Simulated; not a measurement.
# Second-order optical response of ZnSe (Stilleite)

Aim: the second-order susceptibility of ZnSe (Stilleite), which has no centre of inversion.

Calculated with an electronic-structure code; DFT, PBE, plane-wave PAW, default files, scalar-relativistic, independent-particle optical response without local fields.

## Step 1: The structure

The structure is cubic, space group F-43m (No. 216). Conventional cell: a = 5.668 Å, b = 5.668 Å, c = 5.668 Å, α = 90.00°, β = 90.00°, γ = 90.00°. Nearest to Se lie 4 Zn at 2.45 Å. Nearest to Zn lie 4 Se at 2.45 Å. Farther neighbours and most contacts between anions are not listed.

## Step 2: Ground state and bands

The self-consistent density comes first; it also tells whether there is a gap, which decides the occupations and the need for a Drude term.

This step: DFT, PBE, plane-wave PAW, default files, scalar-relativistic, ground state.

The input, input.yaml:

```yaml
crystal:
  lattice:
    - [0.0, 2.8338, 2.8338]
    - [2.8338, 0.0, 2.8338]
    - [2.8338, 2.8338, 0.0]
  atoms:
    - { symbol: Se, position: [0.75, 0.75, 0.75] }
    - { symbol: Zn, position: [0.0, 0.0, 0.0] }
kpoints:
  mp_grid: { grid: [7, 7, 7] }
  band_path:
    path:
      - [[0.0, 0.0, 0.0], [0.5, 0.0, 0.5], [0.5, 0.25, 0.75], [0.375, 0.375, 0.75], [0.0, 0.0, 0.0], [0.5, 0.5, 0.5], [0.625, 0.25, 0.625], [0.5, 0.25, 0.75], [0.5, 0.5, 0.5], [0.375, 0.375, 0.75]]
      - [[0.625, 0.25, 0.625], [0.5, 0.0, 0.5]]
    npoints: 6
scf:
  occupations: { method: fermi_dirac, width: 0.05 }
  n_extra_bands: 6
hamiltonian:
  xc: pbe
  pseudopotentials: { kind: paw }
output:
  forces: true
  stress: true
  populations: true
  write_bands: true
  write_density: true
  write_potential: true
  elf: true
  volumetric_format: npy
```

Launch:

```sh
dft run input.yaml --threads 4 --pin off --max-ram 8192MiB --backend cpu --events-out ev --progress --plain --runs-dir out
```

Numbers of over 12 decimals in the logs are rounded to 6 here.

The program printed:

```text
[...]
Crystal: 2 atoms, lattice volume = 45.513 Å³
Basis set: ecut = 420 eV, 893 PW (Γ), exchange–correlation on 54×54×54 points (8 copies of the dense FFT grid, shifted against one another)
Bands: 20, of which v1, the nominal top of the filled ones, is band 14 counted from 1 (13 counted from 0)
[...]
Space group: F-43m (ITA 216), of the structure as read, at distance tolerance 3.6e-5 Å
k-points: 20 of 343 (time reversal used)
[...]
preconditioner: auto → none  [insulator: Δε(μ)=1.281 eV  Ē_g=13.616 eV  σ=0.050 eV  W_gap=1.00  n_scr=14 (ndim 8)  ℏωp=23.4 eV  f_vac=0.121  D(μ)=0.00/eV (n_scr^D=0)  ε∞_Penn≈3.9]
[...]
SCF 1 converged in 6 iterations: F = -8789.524968 eV  dr2 = 4.55e-9
[...]
SCF converged after 6 iterations
Free energy (F): -8789.524968 eV
[...]
Fermi energy:    7.453785 eV
[...]
```

Wall time 3 s (4 threads of Intel Xeon Platinum 8488C (Sapphire Rapids), shared host); peak memory 0.44 GiB; 4.2 s of CPU time.

Read-outs, printed or worked out from the files:

| Item | Value |
| --- | --- |
| free energy | -8789.5250 eV |
| Fermi energy | 7.454 eV |
| gap by band count | 1.288 eV |
| electrons | 28 |
| symmetry operations | 24 |
| pressure | 2.109 GPa |
| volume | 45.51 Å³ |
| gap on the path | 1.288 eV |
| least direct gap on the path | 1.288 eV |

There is a gap, 1.29 eV on the path. The cell is left with a pressure of 2.1 GPa, as it stands unrelaxed at this level.

## Step 3: Spectrum

The spectrum is a sum over vertical transitions between filled and empty bands at the fixed density, so many empty bands are needed.

This step: DFT, PBE, plane-wave PAW, default files, scalar-relativistic, independent-particle optical response without local fields.

input.yaml, the sections that differ from step 2:

```yaml
kpoints:
  mp_grid: { grid: [7, 7, 7] }
scf:
  occupations: { method: fixed }
output:
  optics:
    e_range: [0, 22]
    de: 0.05
    sigma: 0.15
    nscf_kmesh: { grid: [12, 12, 12] }
    bands: { spectra_wanted_up_to: 22 }
# crystal, hamiltonian: as in step 2
```

The program printed:

```text
[...]
Crystal: 2 atoms, lattice volume = 45.513 Å³
Basis set: ecut = 420 eV, 893 PW (Γ)
Bands: 18, of which v1, the nominal top of the filled ones, is band 14 counted from 1 (13 counted from 0)
Symmetry: 24 space group operations
[...]
k-points: 20 of 343 (time reversal used)
[...]
SCF iter   1: F=—  HF=-8789.525158 eV  |F-HF|=—  |Δ(HF+E_count)|=         —  Δρ=7.59e-4  dr2=3.80e-4  ethr=1.77e-3  ⟨swp⟩=5.0  Hψ=1633  notcnv=0  defer=36
[...]
SCF iter   9: F=-8789.524996 eV  HF=-8789.524996 eV  |F-HF|=3.64e-12  |Δ(HF+E_count)|=  9.09e-12  Δρ=2.92e-8  dr2=3.45e-13  ethr=1.00e-12  ⟨swp⟩=4.8  Hψ=1281  notcnv=0
SCF 1 converged in 9 iterations: F = -8789.524996 eV  dr2 = 3.45e-13
[...]
NSCF: frozen V_eff on 72 k-points
[...]
output.optics: what the bands over the 40 summed would add to eps1, eps2 and the energy-loss function is held between a lower and an upper bound (7 Lanczos steps). eps1, eps2 and their loss function (loss_summed_bands) are given on every row as the summed bands alone make them. Along an axis, on a row where the two bounds hold the loss function to about 1 % of the greater of itself and 0.5 % of |1/eps|, its cell (loss_completed) is given, with the completed eps1 and eps2 that it is formed of (a cell that is left empty reads nan in the table and null in the record). The two bounds hold it so along every axis on all 441 rows up to 22.000 eV. [rest of the remark cut]
SCF converged after 9 iterations
Free energy (F): -8789.524996 eV
[...]
Internal energy: -8789.524996 eV  (E = F + TS)
E sigma→0 (E₀):  -8789.524996 eV
Fermi energy:    6.779393 eV
[...]
--- Band table (eV; the first three rows and the last of 20) ---
  k-point 0: bands = [... 10 lower, 0.6111, 6.7794, 6.7794, 6.7794, 8.0670, 12.5895, 12.5895, 12.5895]
  k-point 1: bands = [... 10 lower, 0.6095, 5.2115, 6.5863, 6.5863, 9.1860, 12.5654, 12.9064, 12.9064]
  k-point 2: bands = [... 10 lower, 0.6134, 3.2817, 6.2101, 6.2101, 9.5136, 13.2614, 13.2614, 13.7636]
  k-point 19: bands = [... 10 lower, 0.8883, 2.0957, 3.7547, 4.6309, 11.3979, 12.6817, 14.1019, 15.0717]
```

The job ended after 9 s (4 threads; peak memory 0.86 GiB).

In the SCF lines HF is the Harris–Foulkes energy and dr2 the Hartree energy of the density residual, in eV; the loop may stop once dr2 is under the threshold and the program's other checks hold. Hψ counts applications of the Hamiltonian.

This step gave:

- electronic dielectric constant ε∞, mean over x, y and z (by symmetry where fewer were run): 7.658
- absorption onset, first axis (α over 10⁴ cm⁻¹, or the direct gap if that lies higher): 1.345 eV
- main peak of Im epsilon, first axis: 5.391 eV
- centre of weight of the strongest loss peak in the window: 16.73 eV
- photocurrent from vertical transitions in a film 500 nm thick on a perfect mirror (two passes), AM1.5G, no front reflection, all carriers collected: 33.60 mA/cm²
- least direct gap on the mesh: 1.288 eV
- bands summed: 40
- spectra valid up to: 34.19 eV
- program's estimate of the k-sum error in Im epsilon: 0.07 %
- electrons in the f-sum: 10.85

The Im ε, any direction has structure finer than the step of the table below, so its rows give means over 0.5 eV, whole bins alone (the curve runs from 0 to 22 eV). Peaks (eV: height): 5.40: 21.1, 7.00: 9.48.

Table of Im ε, any direction by photon energy; means over each step:

photon energy (eV), Im ε, any direction and a bar:
```
      0.5        0.0 
      1.0        0.0 
      1.5        0.8 #
      2.0        1.4 ##
      2.5        1.8 ###
      3.0        2.9 #####
      3.5        7.2 #############
      4.0        6.9 ############
      4.5        6.2 ###########
      5.0        8.6 ###############
      5.5       17.2 ##############################
      6.0        9.1 ################
      6.5        6.4 ###########
      7.0        8.6 ###############
      7.5        7.0 ############
      8.0        5.0 #########
      8.5        3.8 #######
      9.0        2.7 #####
      9.5        2.2 ####
     10.0        2.3 ####
     10.5        1.9 ###
     11.0        1.4 ##
     11.5        1.3 ##
     12.0        1.2 ##
     12.5        1.0 ##
     13.0        0.9 ##
     13.5        0.8 #
     14.0        0.6 #
     14.5        0.5 #
     15.0        0.5 #
     15.5        0.5 #
     16.0        0.5 #
     16.5        0.5 #
     17.0        0.4 #
     17.5        0.4 #
     18.0        0.4 #
     18.5        0.4 #
     19.0        0.4 #
     19.5        0.4 #
     20.0        0.4 #
     20.5        0.4 #
     21.0        0.3 #
     21.5        0.3 #
```

## Step 4: Second-order susceptibility

The static χ(2) follows from first-order wave functions by the 2n+1 theorem, local fields included.

This step: DFT, PBE, plane-wave PAW, default files, scalar-relativistic, static second-order response by perturbation theory.

input.yaml, the sections that differ from step 3:

```yaml
dielectric:
  raman: true
# crystal, kpoints, scf, hamiltonian: as in step 3
# output: removed
```

The program printed:

```text
[...]
Crystal: 2 atoms, lattice volume = 45.513 Å³
Basis set: ecut = 420 eV, 893 PW (Γ), exchange–correlation on 54×54×54 points (8 copies of the dense FFT grid, shifted against one another)
Bands: 18, of which v1, the nominal top of the filled ones, is band 14 counted from 1 (13 counted from 0)
[...]
k-points: 64 of 343 (irreducible under 4 space group operations, time reversal used)
[...]
SCF 1 converged in 8 iterations: F = -8789.524968 eV  dr2 = 1.60e-11
[...]
DFPT response loops at Γ: preconditioner auto → none (the input reference at scf.mixing.eps_inf says where Resta's filter doesn't serve); β = 0.50; Broyden in place of MSR1
[...]
Bands: 15, of which v1, the nominal top of the filled ones, is band 14 counted from 1 (13 counted from 0)
k-points: 110
[...]
SCF 1 converged in 6 iterations: F = -8789.525176 eV  dr2 = 8.71e-11
[...]
SCF converged after 8 iterations
Free energy (F): -8789.524968 eV
[...]
Fermi energy:    6.779393 eV
[...]
ε∞ (high-frequency dielectric tensor):
[...]
solved inside a basis spanned on kpoints, on 10×10×10 k-points transformed towards the longest dipole: ε∞ is read to err by 2.0e-2, Z* by 1.7e-2 e (field_mesh: kpoints solves on kpoints); Z* is corrected for what the basis lacks
[...]
```

Wall time 76 s (4 threads); peak memory 1.3 GiB; 4.8 min of CPU time.

Read-outs, printed or worked out from the files:

| Item | Value |
| --- | --- |
| largest chi(2) component at low energy | 70.22 pm/V |

Static second-order susceptibility; symmetry ties some of these components together. Chi2, by row:

```
component  χ(2) (pm/V)  d (pm/V)
      xyz       -70.22    -35.11
```

## Step 5: Summary of results

```json
{
 "gap on the path": "1.29 eV",
 "least direct gap on the path": "1.29 eV",
 "electronic dielectric constant ε∞, mean over x, y and z (by symmetry where fewer were run) (independent particles)": "7.66",
 "absorption onset, first axis (α over 10⁴ cm⁻¹, or the direct gap if that lies higher)": "1.35 eV",
 "main peak of Im epsilon, first axis": "5.39 eV",
 "centre of weight of the strongest loss peak in the window, first axis": "16.7 eV",
 "photocurrent from vertical transitions in a film 500 nm thick on a perfect mirror (two passes), AM1.5G, no front reflection, all carriers collected": "33.6 mA/cm²",
 "largest chi(2) component at low energy (second-order susceptibility)": "70.2 pm/V"
}
```

**Reading.** The largest component at low energy is 70.2 pm/V. In the base spectrum excitons and phonon-assisted transitions are missing, and so are local fields; PBE gaps are as a rule too small, which pulls the onset down and ε∞ up. In the base run ε includes the program's bounded estimate of what the bands above those summed add.

[Logs are printed without paths, hosts, clocks, repeated set-up lines and the standing remarks that a program may print on its own settings, such as how far it seeks lower states.]

[Hosts, paths, dates, database ids (printed as entryN), source tags and the programs' standing remarks are cut or masked in the printed files.]
